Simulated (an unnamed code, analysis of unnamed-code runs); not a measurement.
# Reproducing a measured hyperfine coupling: H centre (neutral interstitial F) in CaF2, part 2 of 2

Aim: the hyperfine coupling of the H centre (neutral interstitial F) in CaF2, to be set beside the measurement. Set-up: PBE0 on PBE structures, 96-site cell, PBE lattice, 420 eV, k: 2x2x2 shifted 0.5 0.5 0.5 then the zone centre alone. The model is a cell of 96 host atoms with 1 F put in. The isotropic coupling follows from the spin density at the nucleus, the nuclear g-factor and the total spin. Exact exchange opens the gap, stiffens bonds and lessens the self-interaction error, at many times the cost.

unnamed code; PBE0 on PBE structures, 96-site cell, PBE lattice, 420 eV, k: 2x2x2 shifted 0.5 0.5 0.5 then the zone centre alone.

So far: Starting point; Relaxation, charge 0.

## Step 2: Relaxation, charge 0 (continued)

Level of this step: plane-wave PAW DFT, PBE; relaxation of all atoms of a defect supercell (unnamed code).

Step by step:

| step | energy less that of the first step (eV) | largest force component (eV/Å) |
| --- | --- | --- |
| 1 | 0.0000 | 1.3187 |
| 2 | -0.5174 | 0.6749 |
| 3 | -0.7426 | 0.4018 |
| 4 | -0.8198 | 0.1272 |
| 5 | -0.8397 | 0.0379 |
| 6 | -0.7936 | 0.2316 |
| 7 | -0.8468 | 0.0164 |

Relaxation step 6 was tried and not accepted.

The run keeps the 6 symmetry operations that it works with, so distortions that break them were not tested.

The atoms that moved most (Å):

| atom | dx | dy | dz | length |
| --- | --- | --- | --- | --- |
| F97 | -0.323 | -0.323 | -0.323 | 0.559 |
| F12 | -0.255 | -0.255 | -0.255 | 0.441 |
| F7 | 0.084 | -0.122 | 0.084 | 0.170 |
| F8 | 0.084 | 0.084 | -0.122 | 0.170 |
| F6 | -0.122 | 0.084 | 0.084 | 0.170 |
| F10 | -0.056 | 0.075 | -0.056 | 0.108 |
| F9 | -0.056 | -0.056 | 0.075 | 0.108 |
| F11 | 0.075 | -0.056 | -0.056 | 0.108 |

Neighbours of F97 at the end:

| atom | distance (Å) |
| --- | --- |
| F12 | 2.082 |
| F6 | 2.493 |
| F7 | 2.493 |
| F8 | 2.493 |
| F5 | 2.524 |
| F11 | 2.571 |
| F9 | 2.571 |
| F10 | 2.571 |

Numbers from this step:

```
free energy                           : -110878.4911 eV
total moment                          : 1 μB
integral of the absolute spin density : 1.094 μB
spin contamination                    : 0.002026
```

The relaxation ends 8.7 meV an atom lower, with a largest force component of 0.016 eV/Å.

## Step 3: Contact spin densities

The relaxed structure is kept, and the final numbers are taken at the final level and k-points.

This step: plane-wave PAW DFT, PBE0; single point of a defect supercell on the structure relaxed with PBE.

point/input.yaml reads:

```yaml
crystal:
  lattice:
    - [11.02087042, 0.0, 0.0]
    - [0.0, 11.02087042, 0.0]
    - [0.0, 0.0, 11.02087042]
  atoms:
    - { symbol: Ca, position: [0.001021152, 0.001021152, 0.001021152] }
    - { symbol: Ca, position: [0.001729434, 0.253349766, 0.253349766] }
[... 3 atom lines left out ...]
    - { symbol: F, position: [0.113938756, 0.382622111, 0.382622111] }
    - { symbol: F, position: [0.382622111, 0.113938756, 0.382622111] }
    - { symbol: F, position: [0.382622111, 0.382622111, 0.113938756] }
[... 3 atom lines left out ...]
    - { symbol: F, position: [0.370235521, 0.370235521, 0.370235521] }
[... 3 atom lines left out ...]
    - { symbol: Ca, position: [0.245322725, 0.245322725, 0.499563159] }
[... 3 atom lines left out ...]
    - { symbol: F, position: [0.37557568, 0.37557568, 0.616385264] }
[... 6 atom lines left out ...]
    - { symbol: Ca, position: [0.245322725, 0.499563159, 0.245322725] }
[... 3 atom lines left out ...]
    - { symbol: F, position: [0.37557568, 0.616385264, 0.37557568] }
[... 18 atom lines left out ...]
    - { symbol: Ca, position: [0.499563159, 0.245322725, 0.245322725] }
[... 3 atom lines left out ...]
    - { symbol: F, position: [0.616385264, 0.37557568, 0.37557568] }
[... 30 atom lines left out ...]
    - { symbol: Ca, position: [0.504296707, 0.504296707, 0.504296707] }
[... 11 atom lines left out ...]
    - { symbol: F, position: [0.261146518, 0.261146518, 0.261146518] }
basis:
  ecutwfc: 420
  xc_grid: 2
hamiltonian:
  xc: pbe0
kpoints:
  mp_grid: { grid: [1, 1, 1] }
magnetization:
  spin_polarized: true
  initial_magnetization: 1
  spin_locking: { lock_magnetization: hard }
scf:
  occupations: { method: fermi_dirac, width: 0.01 }
  max_iter: 120
output:
  forces: true
  efg: {}
  eigenvalues: true
checkpoint:
  read: "../relax.run"
```

Started as:

```bash
$ dft run input.yaml --threads 8 --pin off --max-ram 14131MiB --backend cpu --events-out ev --progress --plain --runs-dir out
```

Numbers of over 12 decimals in the logs are rounded to 6 here.

The program printed:

```text
[...]
Warning: checkpoint.read: hamiltonian.xc differs: saved pbe, current pbe0; the SCF iterates under this deck's functional from the saved state
[...]
Crystal: 97 atoms, lattice volume = 1338.590 Å³
Basis set: ecut = 420 eV, 26145 PW (Γ), exchange–correlation on 150×150×150 points (8 copies of the dense FFT grid, shifted against one another)
Bands: 485, of which v1, the nominal top of the filled ones, is band 388 counted from 1 (387 counted from 0)
Symmetry: 6 space group operations
[...]
k-points: 1
[...]
Starting moments: Σ|m| = 1 μB on 97 of 97 sites; this step starts from the density that it was given
[...]
iter 1 solved again at ethr=3.31e-5 eV; its pass at ethr=1.00e-1 eV (dr2=2.56e-1 eV) is discarded
[...]
atom  12  F  V_zz =   +14.534914   η = 0.0000   by run symmetry: allowed
[...]
atom  16  Ca V_zz =    -0.606674   η = 0.3279   by run symmetry: allowed
[...]
atom  20  F  V_zz =    -0.287297   η = 0.6262   by run symmetry: allowed
[...]
atom  27  Ca V_zz =    -0.606674   η = 0.3279   by run symmetry: allowed
[...]
atom  50  Ca V_zz =    -0.606674   η = 0.3279   by run symmetry: allowed
[...]
atom  54  F  V_zz =    -0.287297   η = 0.6262   by run symmetry: allowed
[...]
atom  97  F  V_zz =   +37.553210   η = 0.0000   by run symmetry: allowed
[...]
--- Band table (eV) ---
[...]
[key lines of the parts left out:]
Magnetization: 1.0000 μB (388.0000 up, 387.0000 down)
Free energy (F): -110910.688406 eV
Fermi energy:    2.790453 (↑ 6.132205, ↓ 2.787731) eV
```

Run time: 9.3 min. Hardware: 8 threads of Arm Neoverse V2, shared host; peak memory 5.9 GiB.

Numbers from this step:

* free energy: -110910.6884 eV
* total moment: 1 μB
* integral of the absolute spin density: 1.139 μB
* spin contamination: 0.005669

The largest moments in the atoms' spheres: F97 0.65, F12 0.28, F5 0.04, F10 0.00, F11 0.00, F9 0.00 μB.

Isotropic hyperfine couplings from the contact spin densities (Fermi contact term with core polarisation, no dipolar part), the largest:

| atom | isotope | distance from the centre (Å) | contact spin density (e/Å³) | A (MHz) |
| --- | --- | --- | --- | --- |
| F12 | 19F | 0.72 | 0.546 | 340.3 |
| F97 | 19F | 1.37 | 0.463 | 288.8 |
| F5 | 19F | 3.89 | 0.0907 | 56.6 |
| F6 | 19F | 2.53 | -0.0139 | -8.7 |
| F7 | 19F | 2.53 | -0.0139 | -8.7 |
| F8 | 19F | 2.53 | -0.0139 | -8.7 |
| F20 | 19F | 3.20 | 0.00624 | 3.9 |
| F31 | 19F | 3.20 | 0.00624 | 3.9 |
| F54 | 19F | 3.20 | 0.00624 | 3.9 |
| Ca16 | 43Ca | 2.29 | -0.0352 | 1.6 |

## Step 4: What came out

| Property | Result |
| --- | --- |
| 19F on the interstitial side, contact part | 288.8 MHz |
| 19F on the lattice side, contact part | 340.3 MHz |
| integral of the absolute spin density | 1.14 μB |
| time of the whole chain | 21 min on 8 threads |

What this shows: 19F on the interstitial side, contact part: computed 288.8 MHz, measured 644.6 MHz; 355.7 MHz (55 %) below the measurement. 19F on the lattice side, contact part: computed 340.3 MHz, measured 619.4 MHz; 279.1 MHz (45 %) below the measurement. Only the isotropic (Fermi contact) part is computed, with core polarisation; no vibrational averaging. Limits: the zone centre alone is a coarse sampling for this cell; the structure comes from another functional than the final numbers.

[Logs are printed without paths, hosts, clocks, repeated set-up lines and the standing remarks that a program may print on its own settings, such as how far it seeks lower states.]

[Hosts, paths, dates, database ids (printed as entryN), source tags and the programs' standing remarks are cut or masked in the printed files.]

[For some hosts the program warned that the k-mesh of the response run may be too coarse for force constants and the static dielectric constant; such warnings are not shown here.]
